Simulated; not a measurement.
# Collinear magnetic orders of NaGdO2

Aim: find out whether NaGdO2 carries moments, and which collinear order costs least.

Method: LDA with U = 6 eV on Gd f; plane-wave spin-polarised DFT, collinear, default PAW files, self-consistent single point.

Report form: the programs' logs are mostly left out.

**1. The starting structure**

The structure is tetragonal, space group I4_1/amd (No. 141). Conventional cell: a = 4.661 Å, b = 4.661 Å, c = 10.519 Å, α = 90.00°, β = 90.00°, γ = 90.00°. Nearest to Na lie 6 O at 2.35 to 2.96 Å. Nearest to Gd lie 6 O at 2.30 to 2.35 Å. O has 3 Gd at 2.30 to 2.35 Å and 3 Na at 2.35 to 2.96 Å nearest. Farther neighbours and most contacts between anions are not listed.

Coordinates:

```cif
data_structure
_symmetry_space_group_name_H-M 'P 1'
_symmetry_Int_Tables_number 1
_cell_length_a 6.2068
_cell_length_b 6.2068
_cell_length_c 6.2068
_cell_angle_alpha 135.895
_cell_angle_beta 135.895
_cell_angle_gamma 64.142
_cell_volume 114.25
loop_
_atom_site_label
_atom_site_type_symbol
_atom_site_fract_x
_atom_site_fract_y
_atom_site_fract_z
_atom_site_occupancy
Na1 Na 0.50000 0.50000 0.00000 1
Na2 Na 0.25000 0.75000 0.50000 1
Gd3 Gd 0.00000 0.00000 0.00000 1
Gd4 Gd 0.75000 0.25000 0.50000 1
O5 O 0.21900 0.21900 0.00000 1
O6 O 0.96900 0.46900 0.50000 1
O7 O 0.53100 0.03100 0.50000 1
O8 O 0.78100 0.78100 0.00000 1
```

**2. Run 1 (ferro ++)**

A self-consistent run from these starting moments shows which magnetic state they lead to.

All moments start parallel, the simplest order.

input.yaml reads:

```yaml
crystal:
  lattice:
    - [-2.33035, 2.33035, 5.25955]
    - [2.33035, -2.33035, 5.25955]
    - [2.33035, 2.33035, -5.25955]
  atoms:
    - { symbol: Na, position: [0.5, 0.5, 0.0] }
    - { symbol: Na, position: [0.25, 0.75, 0.5] }
    - { symbol: Gd, position: [0.0, 0.0, 0.0], spin: 7.0 }
    - { symbol: Gd, position: [0.75, 0.25, 0.5], spin: 7.0 }
    - { symbol: O, position: [0.219, 0.219, 0.0] }
    - { symbol: O, position: [0.969, 0.469, 0.5] }
    - { symbol: O, position: [0.531, 0.031, 0.5] }
    - { symbol: O, position: [0.781, 0.781, 0.0] }
magnetization:
  spin_polarized: true
kpoints:
  mp_grid: { grid: [8, 8, 8] }
hamiltonian:
  xc: lda
  hubbard:
    sites: [{ species: Gd, l: f, u_eff: 6.0 }]
    projectors: ortho-atomic
scf:
  occupations: { method: fermi_dirac, width: 0.05 }
  lower_state_search: "off"
checkpoint:
  write: ground.run
  compress: false
  write_wavefunctions: false
  write_every: 100000
```

Run with:

```bash
$ dft run input.yaml --threads 8 --pin off --max-ram 15360MiB --backend cpu --events-out ev --progress --plain --runs-dir out
```

It took 11 s on 8 threads of Arm Neoverse V1, shared host; peak memory 1.1 GiB; 81 s of CPU time.

Site moment by atom:

```tsv
atom	site moment (μB)
Na1	0.00
Na2	0.00
Gd3	6.85
Gd4	6.85
O5	-0.03
O6	-0.03
O7	-0.03
O8	-0.03
```

The run ends ferromagnetic, with moments up to 6.85 μB.

**3. Order 2, typed as antiferro +−**

Opposed moments come next; the k mesh has the same density, so that energies compare.

Edit input.yaml of step 2 so:

```diff
@@ -9,3 +9,3 @@
     - { symbol: Gd, position: [0.0, 0.0, 0.0], spin: 7.0 }
-    - { symbol: Gd, position: [0.75, 0.25, 0.5], spin: 7.0 }
+    - { symbol: Gd, position: [0.75, 0.25, 0.5], spin: -7.0 }
     - { symbol: O, position: [0.219, 0.219, 0.0] }
```

Elapsed: 13 s, on 8 threads; peak memory 1 GiB; 1.7 min of CPU time.

Site moment by atom:

```tsv
atom	site moment (μB)
Na1	0.00
Na2	0.00
Gd3	6.85
Gd4	-6.85
O5	0.01
O6	-0.01
O7	-0.01
O8	0.01
```

The run ends antiferromagnetic, with moments up to 6.85 μB, 0.468 meV an atom below the first run in free energy.

**4. Start 3: antiferro q=(0,1/2,0) +−+−**

Wavevectors q are in fractions of the reciprocal vectors of the first cell as typed.

The cell is doubled to 16 atoms to hold this order.

input.yaml, the sections that differ from step 3:

```yaml
crystal:
  lattice:
    - [-2.33035, 2.33035, 5.25955]
    - [4.6607, -4.6607, 10.5191]
    - [2.33035, 2.33035, -5.25955]
  atoms:
    - { symbol: Na, position: [0.5, 0.25, 0.0] }
    - { symbol: Na, position: [0.5, 0.75, 0.0] }
    - { symbol: Na, position: [0.25, 0.375, 0.5] }
    - { symbol: Na, position: [0.25, 0.875, 0.5] }
    - { symbol: Gd, position: [0.0, 0.0, 0.0], spin: 7.0 }
    - { symbol: Gd, position: [0.0, 0.5, 0.0], spin: -7.0 }
    - { symbol: Gd, position: [0.75, 0.125, 0.5], spin: 7.0 }
    - { symbol: Gd, position: [0.75, 0.625, 0.5], spin: -7.0 }
    - { symbol: O, position: [0.219, 0.1095, 0.0] }
    - { symbol: O, position: [0.219, 0.6095, 0.0] }
    - { symbol: O, position: [0.969, 0.2345, 0.5] }
    - { symbol: O, position: [0.969, 0.7345, 0.5] }
    - { symbol: O, position: [0.531, 0.0155, 0.5] }
    - { symbol: O, position: [0.531, 0.5155, 0.5] }
    - { symbol: O, position: [0.781, 0.3905, 0.0] }
    - { symbol: O, position: [0.781, 0.8905, 0.0] }
kpoints:
  mp_grid: { grid: [8, 4, 8] }
# magnetization, hamiltonian, scf, checkpoint: as in step 3
```

It took 32 s on 8 threads; peak memory 3.6 GiB; 4.2 min of CPU time.

Site moment by atom:

```tsv
atom	site moment (μB)
Na1	0.00
Na2	0.00
Na3	0.00
Na4	0.00
Gd5	6.85
Gd6	-6.85
Gd7	6.85
Gd8	-6.85
O9	-0.03
O10	0.03
O11	-0.01
O12	0.01
O13	-0.03
O14	0.03
O15	0.01
O16	-0.01
```

The run ends antiferromagnetic, with moments up to 6.85 μB, 0.212 meV an atom below the first run in free energy.

**5. Start 4: antiferro q=(0,0,1/2) +−+−**

The cell is doubled to 16 atoms to hold this order.

This run holds the same structure in another cell (b 12.414 → 6.207 Å, c 6.207 → 12.414 Å).

input.yaml, the sections that differ from step 4:

```yaml
crystal:
  lattice:
    - [-2.33035, 2.33035, 5.25955]
    - [2.33035, -2.33035, 5.25955]
    - [4.6607, 4.6607, -10.5191]
  atoms:
    - { symbol: Na, position: [0.5, 0.5, 0.0] }
    - { symbol: Na, position: [0.5, 0.5, 0.5] }
    - { symbol: Na, position: [0.25, 0.75, 0.25] }
    - { symbol: Na, position: [0.25, 0.75, 0.75] }
    - { symbol: Gd, position: [0.0, 0.0, 0.0], spin: 7.0 }
    - { symbol: Gd, position: [0.0, 0.0, 0.5], spin: -7.0 }
    - { symbol: Gd, position: [0.75, 0.25, 0.25], spin: 7.0 }
    - { symbol: Gd, position: [0.75, 0.25, 0.75], spin: -7.0 }
    - { symbol: O, position: [0.219, 0.219, 0.0] }
    - { symbol: O, position: [0.219, 0.219, 0.5] }
    - { symbol: O, position: [0.969, 0.469, 0.25] }
    - { symbol: O, position: [0.969, 0.469, 0.75] }
    - { symbol: O, position: [0.531, 0.031, 0.25] }
    - { symbol: O, position: [0.531, 0.031, 0.75] }
    - { symbol: O, position: [0.781, 0.781, 0.0] }
    - { symbol: O, position: [0.781, 0.781, 0.5] }
kpoints:
  mp_grid: { grid: [8, 8, 4] }
# magnetization, hamiltonian, scf, checkpoint: as in step 4
```

Elapsed: 33 s, on 8 threads; peak memory 3.8 GiB; 4.3 min of CPU time.

The run ends antiferromagnetic, with moments up to 6.85 μB, 0.425 meV an atom below the first run in free energy.

**6. Run 5 (antiferro q=(1/2,1/2,1/2) +−+−)**

The cell is doubled to 16 atoms to hold this order.

This run holds the same structure in another cell (a 6.207 → 12.414 Å, b 6.207 → 10.519 Å, c 12.414 → 4.661 Å, α 135.9 → 90.0°, β 135.9 → 67.9°, γ 64.1 → 32.1°).

input.yaml, the sections that differ from step 5:

```yaml
crystal:
  lattice:
    - [-4.6607, 4.6607, 10.5191]
    - [0.0, 0.0, 10.5191]
    - [0.0, 4.6607, 0.0]
  atoms:
    - { symbol: Na, position: [0.0, 0.5, 0.0] }
    - { symbol: Na, position: [0.5, 0.5, 0.0] }
    - { symbol: Na, position: [0.5, 0.75, 0.5] }
    - { symbol: Na, position: [0.0, 0.75, 0.5] }
    - { symbol: Gd, position: [0.0, 0.0, 0.0], spin: 7.0 }
    - { symbol: Gd, position: [0.5, 0.0, 0.0], spin: -7.0 }
    - { symbol: Gd, position: [0.0, 0.25, 0.5], spin: 7.0 }
    - { symbol: Gd, position: [0.5, 0.25, 0.5], spin: -7.0 }
    - { symbol: O, position: [0.0, 0.219, 0.0] }
    - { symbol: O, position: [0.5, 0.219, 0.0] }
    - { symbol: O, position: [0.0, 0.469, 0.5] }
    - { symbol: O, position: [0.5, 0.469, 0.5] }
    - { symbol: O, position: [0.0, 0.031, 0.5] }
    - { symbol: O, position: [0.5, 0.031, 0.5] }
    - { symbol: O, position: [0.0, 0.781, 0.0] }
    - { symbol: O, position: [0.5, 0.781, 0.0] }
kpoints:
  mp_grid: { grid: [4, 8, 8] }
# magnetization, hamiltonian, scf, checkpoint: as in step 5
```

It took 24 s on 8 threads; peak memory 3.1 GiB.

The run ends antiferromagnetic, with moments up to 6.85 μB, 0.237 meV an atom below the first run in free energy.

**7. Energies of the orders**

Lowest of the starts tried; no proof of the ground state. Ranking, by row:

```tsv
typed order	final state	order kept	energy over the lowest (meV an atom)	energy (meV a magnetic atom)	largest moment (μB)	net moment (μB a cell)	atoms
antiferro +-	antiferromagnetic	yes	0	0	6.845	0	8
antiferro q=(0,0,1/2) +-+-	antiferromagnetic	yes	0.043	0.171	6.848	0	16
antiferro q=(1/2,1/2,1/2) +-+-	antiferromagnetic	yes	0.231	0.924	6.846	0	16
antiferro q=(0,1/2,0) +-+-	antiferromagnetic	yes	0.256	1.024	6.847	0	16
ferro ++	ferromagnetic	yes	0.468	1.87	6.847	14	8
```

**8. Against a Heisenberg model**

Couplings from a run on the lowest state (constrained moments), the nearest shells, then any above a tenth of the largest J:

```tsv
pair	distance (Å)	mean J (meV)	range within the shell (meV)
Gd–Gd	3.51	-0.224	0
Gd–Gd	4.66	-0.0815	0
Gd–Gd	5.84	5.3e-4	0
Gd–Gd	6.21	-0.00104	0
Gd–Gd	6.59	5.2e-4	0
Gd–Gd	7.47	0.00234	0
Gd–Gd	8.23	1.5e-4	0
Gd–Gd	8.80	3.0e-5	0
```

With E = −Σ J e·e over ordered pairs, summed pair by pair out to 11.53 Å, the orders cost (meV a magnetic atom):

```tsv
typed order	self-consistent	from the couplings
antiferro +-	0.0	0.0
antiferro q=(0,0,1/2) +-+-	0.2	0.2
antiferro q=(1/2,1/2,1/2) +-+-	0.9	0.9
antiferro q=(0,1/2,0) +-+-	1.0	1.0
ferro ++	1.9	1.8
```

**9. What came out**

| Item | Value |
| --- | --- |
| lowest state found | antiferromagnetic (typed antiferro +−) |
| largest site moment in that state | 6.85 μB |
| net moment a cell in that state | 0 μB |
| next state | antiferromagnetic, 0.171 meV a magnetic atom higher |

In words: Of the runs that finished, the antiferromagnetic state from the start «antiferro +−» lies lowest, with moments up to 6.85 μB, 0.17 meV a magnetic atom below the next, another antiferromagnetic state. The two lowest states lie so close that the mesh, the functional or spin–orbit coupling could swap them. The moments on Gd change by no more than 1 % between the orders, so they keep their size. A coupling run on the lowest state with moments reads a negative rotation (-0.19 meV a cell at q = (0.00, 0.00, 0.25) of its cell, a point of a coarse mesh), so another order, collinear or not, may lie lower; for orders in the ranking the self-consistent energies outweigh this reading. The couplings rank the orders as the self-consistent runs do; the largest miss is 0.110 meV, on an order at 1.87 meV.

**Limits.** Only 5 distinct end states were reached, which is no proof of the ground state: further patterns and wavevectors are not in the ranking. The cell is a database entry; whether it is the phase that this substance takes at low temperature was not checked, so the results belong to this structure alone. The program's own search for lower states was off in the run that this rests on. The 4f shell is half filled, so it carries no orbital moment to first order.

[Logs and program files are shortened in this print: banners, set-up blocks, solver, clock and traceback lines can be left out without a mark of their own.]

[Logs are printed without paths, hosts, clocks, repeated set-up lines and the standing remarks that a program may print on its own settings, such as how far it seeks lower states.]

[Hosts, paths, dates, database ids (printed as entryN), source tags and the programs' standing remarks are cut or masked in the printed files.]

[Where a cell is said to come from a database of computed structures, the database is the Materials Project.]
